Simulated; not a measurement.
# Knight shifts in HfB2

Aim: the contact shift that conduction electrons give to the nuclei of HfB2, and how far it is converged.

Main program and level: unnamed code; DFT, PBE, plane-wave PAW, default files (PAW set soft_2), collinear spin, scalar-relativistic.

### 1. Starting point

It takes space group P6/mmm (No. 191, hexagonal). Conventional cell: a = 3.140 Å, b = 3.140 Å, c = 3.480 Å, α = 90.00°, β = 90.00°, γ = 120.00°. Nearest to Hf lie 12 B at 2.51 Å. Nearest to B lie 3 B at 1.81 Å and 6 Hf at 2.51 Å. Farther neighbours are not listed.

The cell is an entry of the Crystallography Open Database; it need not be the form that is stable at ambient conditions.

### 2. The crystal in a Zeeman field

A field acting on the spins alone polarises the electrons at the Fermi level, and through exchange the cores. The spin density that this leaves at a nucleus gives the contact field (2μ₀/3) μB ρ_s, and its ratio to B is the isotropic contact shift K; the spin-dipolar anisotropy is not included. The field, 400 T, is far above laboratory fields so that the moment stands clear of numerical noise; it splits the spins by 46 meV, against a smearing of 50 meV. The net moment comes from states near the Fermi level, so the mesh must be dense.

Contents of input.yaml:

```yaml
crystal:
  lattice:
    - [3.14, 0.0, 0.0]
    - [-1.57, 2.7193197679, 0.0]
    - [0.0, 0.0, 3.48]
  atoms:
    - { symbol: Hf, position: [0.0, 0.0, 0.0] }
    - { symbol: B, position: [0.6666666667, 0.3333333333, 0.5] }
    - { symbol: B, position: [0.3333333333, 0.6666666667, 0.5] }
kpoints:
  mp_grid: { grid: [16, 16, 13] }
scf:
  lower_state_search: "off"
  occupations: { method: fermi_dirac, width: 0.05 }
  convergence: { dr2_threshold: 1.0e-10 }
hamiltonian:
  xc: pbe
output:
  efg:
    contact_densities: true
    quadrupole_moments_barn: { Hf: 3.365, B: 0.04059 }
  forces: false
  dos: { de: 0.02 }
  write_density: true
  write_potential: true
  elf: true
  volumetric_format: npy
magnetization:
  spin_polarized: true
  magnetic_field: 400
```

Run with:

```bash
> dft run input.yaml --threads 4 --pin off --max-ram 8192MiB --backend cpu --events-out ev --progress --plain --runs-dir out
```

Numbers of over 12 decimals in the logs are rounded to 6 here.

What it wrote:

```text
[a pick of lines, long numbers rounded; other set-up, energy and force rows are left out]
Functional definition: PBE
Basis set: ecut = 420 eV, 563 PW (Γ)
Symmetry: 24 space group operations
k-points: 210 of 3328
SCF iter   1: F=—  HF=-16036.925287 eV  |F-HF|=—  |Δ(HF+E_count)|=         —  Δρ=3.37e-2 (↑3.37e-2 ↓3.37e-2)  dr2=2.07e0  dr2_m=2.80e-6  M=0.006 μB ∫|m|=0.006 μB  β_m=1.00  ethr=3.10e-3  ⟨swp⟩=4.3  Hψ=34330  notcnv=0
preconditioner: auto → none  [metal: Δε(μ)=0.041 eV  Ē_g=17.343 eV  σ=0.050 eV  W_gap=0.20  n_scr=8 (ndim 8)  ℏωp=37.3 eV  f_vac=0.000  D(μ)=0.24/eV (n_scr^D=0)  sad-step TF]
SCF iter   2: F=—  HF=-16036.575132 eV  |F-HF|=—  |Δ(HF+E_count)|=   3.50e-1  Δρ=2.41e-2 (↑2.41e-2 ↓2.41e-2)  dr2=1.07e0  dr2_m=1.20e-7  M=0.006 μB ∫|m|=0.006 μB  β_m=1.00  ethr=3.10e-3  ⟨swp⟩=2.0  Hψ=13966  notcnv=0  defer=235
SCF iter   3: F=—  HF=-16035.613889 eV  |F-HF|=—  |Δ(HF+E_count)|=   9.61e-1  Δρ=1.31e-2 (↑1.18e-2 ↓1.31e-2)  dr2=1.09e-2  dr2_m=3.85e-2  M=0.662 μB ∫|m|=0.662 μB  ethr=3.10e-3  ⟨swp⟩=2.3  Hψ=14296  notcnv=0  defer=247
SCF iter   4: F=—  HF=-16036.170358 eV  |F-HF|=—  |Δ(HF+E_count)|=         —  Δρ=1.25e-2 (↑1.25e-2 ↓1.13e-2)  dr2=1.06e-2  dr2_m=3.50e-2  M=0.036 μB ∫|m|=0.066 μB  β_m=0.30  ethr=3.42e-5  ⟨swp⟩=2.5  Hψ=19507  notcnv=0  defer=265
SCF iter   5: F=—  HF=-16036.210639 eV  |F-HF|=—  |Δ(HF+E_count)|=         —  Δρ=2.48e-3 (↑2.44e-3 ↓2.48e-3)  dr2=4.13e-3  dr2_m=2.85e-6  M=0.006 μB ∫|m|=0.006 μB  β_m=1.00  ethr=3.31e-5  ⟨swp⟩=5.5  Hψ=33103  notcnv=0  defer=246
SCF iter   6: F=—  HF=-16036.212381 eV  |F-HF|=—  |Δ(HF+E_count)|=   1.74e-3  Δρ=1.75e-3 (↑1.74e-3 ↓1.75e-3)  dr2=1.81e-3  dr2_m=3.73e-8  M=0.006 μB ∫|m|=0.006 μB  β_m=0.30  ethr=1.29e-5  ⟨swp⟩=2.0  Hψ=16906  notcnv=0  defer=246
SCF iter   7: F=—  HF=-16036.215774 eV  |F-HF|=—  |Δ(HF+E_count)|=   3.39e-3  Δρ=7.51e-4 (↑7.44e-4 ↓7.51e-4)  dr2=3.46e-4  dr2_m=2.36e-8  M=0.006 μB ∫|m|=0.006 μB  β_m=0.30  ethr=5.65e-6  ⟨swp⟩=2.0  Hψ=15760  notcnv=0  defer=246
SCF iter   8: F=—  HF=-16036.215959 eV  |F-HF|=—  |Δ(HF+E_count)|=   1.85e-4  Δρ=5.74e-4 (↑5.68e-4 ↓5.74e-4)  dr2=1.89e-4  dr2_m=1.38e-8  M=0.006 μB ∫|m|=0.006 μB  β_m=0.61  ethr=1.08e-6  ⟨swp⟩=1.0  Hψ=8547  notcnv=0  defer=246
SCF iter   9: F=—  HF=-16036.216173 eV  |F-HF|=—  |Δ(HF+E_count)|=   2.14e-4  Δρ=5.18e-5 (↑5.18e-5 ↓4.98e-5)  dr2=4.26e-6  dr2_m=5.80e-10  M=0.006 μB ∫|m|=0.006 μB  β_m=0.55  ethr=5.90e-7  ⟨swp⟩=2.0  Hψ=10442  notcnv=0  defer=246
SCF iter  10: F=—  HF=-16036.216166 eV  |F-HF|=—  |Δ(HF+E_count)|=   6.37e-6  Δρ=1.84e-5 (↑1.84e-5 ↓1.81e-5)  dr2=2.04e-7  dr2_m=1.43e-10  M=0.006 μB ∫|m|=0.006 μB  β_m=0.57  ethr=1.33e-8  ⟨swp⟩=2.0  Hψ=15293  notcnv=0  defer=246
SCF iter  11: F=—  HF=-16036.216167 eV  |F-HF|=—  |Δ(HF+E_count)|=   4.98e-9  Δρ=7.13e-6 (↑6.80e-6 ↓7.13e-6)  dr2=7.16e-8  dr2_m=5.09e-11  M=0.006 μB ∫|m|=0.006 μB  β_m=0.51  ethr=6.38e-10  ⟨swp⟩=2.0  Hψ=15288  notcnv=0  defer=246
SCF iter  12: F=—  HF=-16036.216166 eV  |F-HF|=—  |Δ(HF+E_count)|=   2.89e-8  Δρ=2.35e-6 (↑2.35e-6 ↓2.25e-6)  dr2=1.91e-9  dr2_m=2.24e-11  M=0.006 μB ∫|m|=0.006 μB  β_m=0.63  ethr=2.24e-10  ⟨swp⟩=2.0  Hψ=13601  notcnv=0  defer=246
SCF iter  13: F=-16036.216166 eV  HF=-16036.216166 eV  |F-HF|=1.09e-11  |Δ(HF+E_count)|=  4.78e-10  Δρ=3.12e-7 (↑3.12e-7 ↓2.86e-7)  dr2=2.56e-11  dr2_m=4.02e-12  M=0.006 μB ∫|m|=0.006 μB  β_m=0.67  ethr=1.00e-12  ⟨swp⟩=4.1  Hψ=30459  notcnv=0
SCF iter  14: F=-16036.216166 eV  HF=-16036.216166 eV  |F-HF|=3.64e-12  |Δ(HF+E_count)|=  3.64e-12  Δρ=6.18e-8 (↑6.18e-8 ↓5.57e-8)  dr2=1.53e-13  dr2_m=8.03e-13  M=0.006 μB ∫|m|=0.006 μB  β_m=0.83  ethr=1.00e-12  ⟨swp⟩=1.0  Hψ=19098  notcnv=0
SCF iter  15: F=-16036.216166 eV  HF=-16036.216166 eV  |F-HF|=5.46e-12  |Δ(HF+E_count)|=  3.64e-12  Δρ=1.00e-8 (↑1.00e-8 ↓8.33e-9)  dr2=1.59e-14  dr2_m=1.75e-14  M=0.006 μB ∫|m|=0.006 μB  β_m=0.91  ethr=1.00e-12  ⟨swp⟩=1.0  Hψ=19060  notcnv=0
SCF iter  16: F=-16036.216166 eV  HF=-16036.216166 eV  |F-HF|=3.64e-12  |Δ(HF+E_count)|=    0.00e0  Δρ=1.82e-9 (↑1.82e-9 ↓1.76e-9)  dr2=2.72e-15  dr2_m=1.65e-16  M=0.006 μB ∫|m|=0.006 μB  ethr=1.00e-12  ⟨swp⟩=1.0  Hψ=19047  notcnv=0
SCF converged after 16 iterations
Magnetization: 0.0059 μB (16.0029 up, 15.9971 down)
Absolute magnetization: 0.0059 μB (∫|ρ↑−ρ↓|, with the PAW one-centre terms)
Per-site moments (μB) at R_I (Å): [(0.00209639, 1.036527), (0.000353823, 0.747813), (0.000353823, 0.747813)]
Free energy (F): -16036.216166 eV
Fermi energy:    20.596378 eV
--- PAW observables at the nuclei: V_zz in 10²¹ V/m², potentials from the cell's mean, atoms counted from 1 ---
  atom   1  Hf V_zz =   +10.669606   η = 0.0000   by run symmetry: allowed   C_q = +868.1361 MHz
            electrostatic potential = -14184.327670 V   contact ρ = 7528548.731029 e/Å³   contact ρ_s (e/Å³): all electrons -0.011541, valence -0.010881
  atom   2  B  V_zz =    +0.054798   η = 0.0000   by run symmetry: allowed   C_q = +0.0538 MHz
            electrostatic potential = -336.171632 V   contact ρ = 485.969531 e/Å³   contact ρ_s (e/Å³): all electrons -0.000714, valence -0.000364
  atom   3  B  V_zz =    +0.054798   η = 0.0000   by run symmetry: allowed   C_q = +0.0538 MHz
            electrostatic potential = -336.171632 V   contact ρ = 485.969531 e/Å³   contact ρ_s (e/Å³): all electrons -0.000714, valence -0.000364
--- Band table (eV; the first three rows and the last of 420) ---
  k-point 0 ↑: bands = ["-41.2979", "-10.1688", "-9.6825", "-9.6825", "6.7350", "8.7269", "8.7486", "8.7595", "8.7595", "8.7633", "8.7633", "8.8584", "17.4745", "17.5733", "17.5733", "17.7436", "24.4893", "24.4893", "25.1189", "25.1189", "25.4966"]
  k-point 1 ↑: bands = ["-41.2975", "-10.1851", "-9.6813", "-9.6813", "6.8288", "8.7259", "8.7486", "8.7607", "8.7607", "8.7621", "8.7621", "8.8585", "16.6188", "17.6342", "17.6342", "18.5655", "23.7496", "23.7496", "24.9149", "24.9149", "25.5245"]
  k-point 2 ↑: bands = ["-41.2964", "-10.2298", "-9.6781", "-9.6781", "7.1017", "8.7237", "8.7485", "8.7586", "8.7586", "8.7641", "8.7641", "8.8585", "15.6145", "17.8148", "17.8148", "19.4873", "22.8183", "22.8183", "24.3689", "24.3689", "25.5376"]
  k-point 209 ↓: bands = ["-41.1892", "-10.1967", "-10.1697", "-10.0788", "8.7816", "8.7888", "8.7999", "8.8032", "8.8048", "8.8249", "8.8787", "11.1419", "11.7583", "15.0023", "17.3348", "17.3444", "25.0266", "25.9898", "27.1459", "27.2754", "27.8900"]
```

Wall time 15 s (4 threads of AMD EPYC (Zen 3), shared host); peak memory 0.56 GiB.

The moment is 0.00590 μB a cell, a spin susceptibility of 2.75 × 10⁻⁶ emu per mole of atoms. With 7.769 T for 1 e/Å³:

| site | nucleus | contact shift (ppm) | from valence states | rest (mostly cores) |
| --- | --- | --- | --- | --- |
| Hf | 177Hf | -224 | -211 | -13 |
| B | 11B | -14 | -7.1 | -6.8 |

The split depends on the files: semicore shells that they treat as valence count in the first part.

### 3. Is the response linear?

The shift is a ratio that holds only while the moment grows in step with the field, so the field is doubled.

Changes to input.yaml since step 2:

```diff
@@ -22,9 +22,4 @@
   forces: false
-  dos: { de: 0.02 }
-  write_density: true
-  write_potential: true
-  elf: true
-  volumetric_format: npy
 magnetization:
   spin_polarized: true
-  magnetic_field: 400
+  magnetic_field: 800
```

What it wrote:

```text
[a pick of lines, long numbers rounded; other set-up, energy and force rows are left out]
[...]
Basis set: ecut = 420 eV, 563 PW (Γ)
[... 1 set-up line as in the run before ...]
k-points: 210 of 3328
[...]
SCF converged after 15 iterations
Magnetization: 0.0112 μB (16.0056 up, 15.9944 down)
Absolute magnetization: 0.0112 μB (∫|ρ↑−ρ↓|, with the PAW one-centre terms)
Per-site moments (μB) at R_I (Å): [(0.00399326, 1.036527), (0.000667329, 0.747813), (0.000667329, 0.747813)]
Free energy (F): -16036.216366 eV
Fermi energy:    20.590432 eV
[...]
atom   1  Hf V_zz =   +10.663927   η = 0.0000   by run symmetry: allowed   C_q = +867.6740 MHz
[...]
atom   2  B  V_zz =    +0.054750   η = 0.0000   by run symmetry: allowed   C_q = +0.0537 MHz
[...]
atom   3  B  V_zz =    +0.054750   η = 0.0000   by run symmetry: allowed   C_q = +0.0537 MHz
[...]
```

Run time: 13 s. Hardware: 4 threads; peak memory 0.54 GiB; 41 s of CPU time.

The moment goes from 0.00590 to 0.0112 μB, a factor of 1.90, and the shift of Hf from -224 to -215 ppm. The response is not linear at these fields: Hf moves by +9 ppm, so the values depend on the field used.

### 4. How settled the numbers are

Each row names what differs in the settings from the first run, the PAW files staying the same unless named (PBE, default files (PAW set soft_2), mesh 16×16×13, fermi dirac smearing of 0.05 eV, cutoff 420 eV, 400 T). Shifts in ppm; times on 4 threads of AMD EPYC (Zen 3), shared host.

| run | time | χ_s (10⁻⁶ emu/mol) | Hf | B |
| --- | --- | --- | --- | --- |
| first run | 15 s | 2.75 | -224 | -14 |
| fermi dirac 0.025 eV | 13 s | 3.94 | -243 | -19 |
| mesh 8×8×7 | 4.5 s | 3.06 | -519 | -12 |

### 5. Results

```json
{"177Hf contact shift": "-224 ppm", "11B contact shift": "-14 ppm", "spin susceptibility": "2.75 × 10⁻⁶ emu per mole of atoms"}
```

The spin part of the Knight shift is -224 ppm on Hf and -14 ppm on B in the first run. For its size, with shifts under 60 ppm counted as 60, Hf moves most with the settings. No row of the table has a finer mesh on this cell, so the value may still hold a sampling error; the coarser mesh 8×8×7 differs by -295 ppm on Hf. Narrowing the smearing to 0.025 eV on the same mesh changes the shift of Hf by -18 ppm; a narrower smearing also needs a finer mesh, so this mixes a real change with noise. Over the rows of this table on the first cell the shift spans -519 to -224 ppm on Hf and -19 to -12 ppm on B. 2 further runs of this session (failed, refused or on trial settings) are not shown. The orbital shift is left out; on d- and f-block metals such as Hf it can be large. Spin-orbit coupling is missing.

[Logs are printed without paths, hosts, clocks, repeated set-up lines and the standing remarks that a program may print on its own settings, such as how far it seeks lower states.]

[Hosts, paths, dates, database ids (printed as entryN), source tags and the programs' standing remarks are cut or masked in the printed files.]
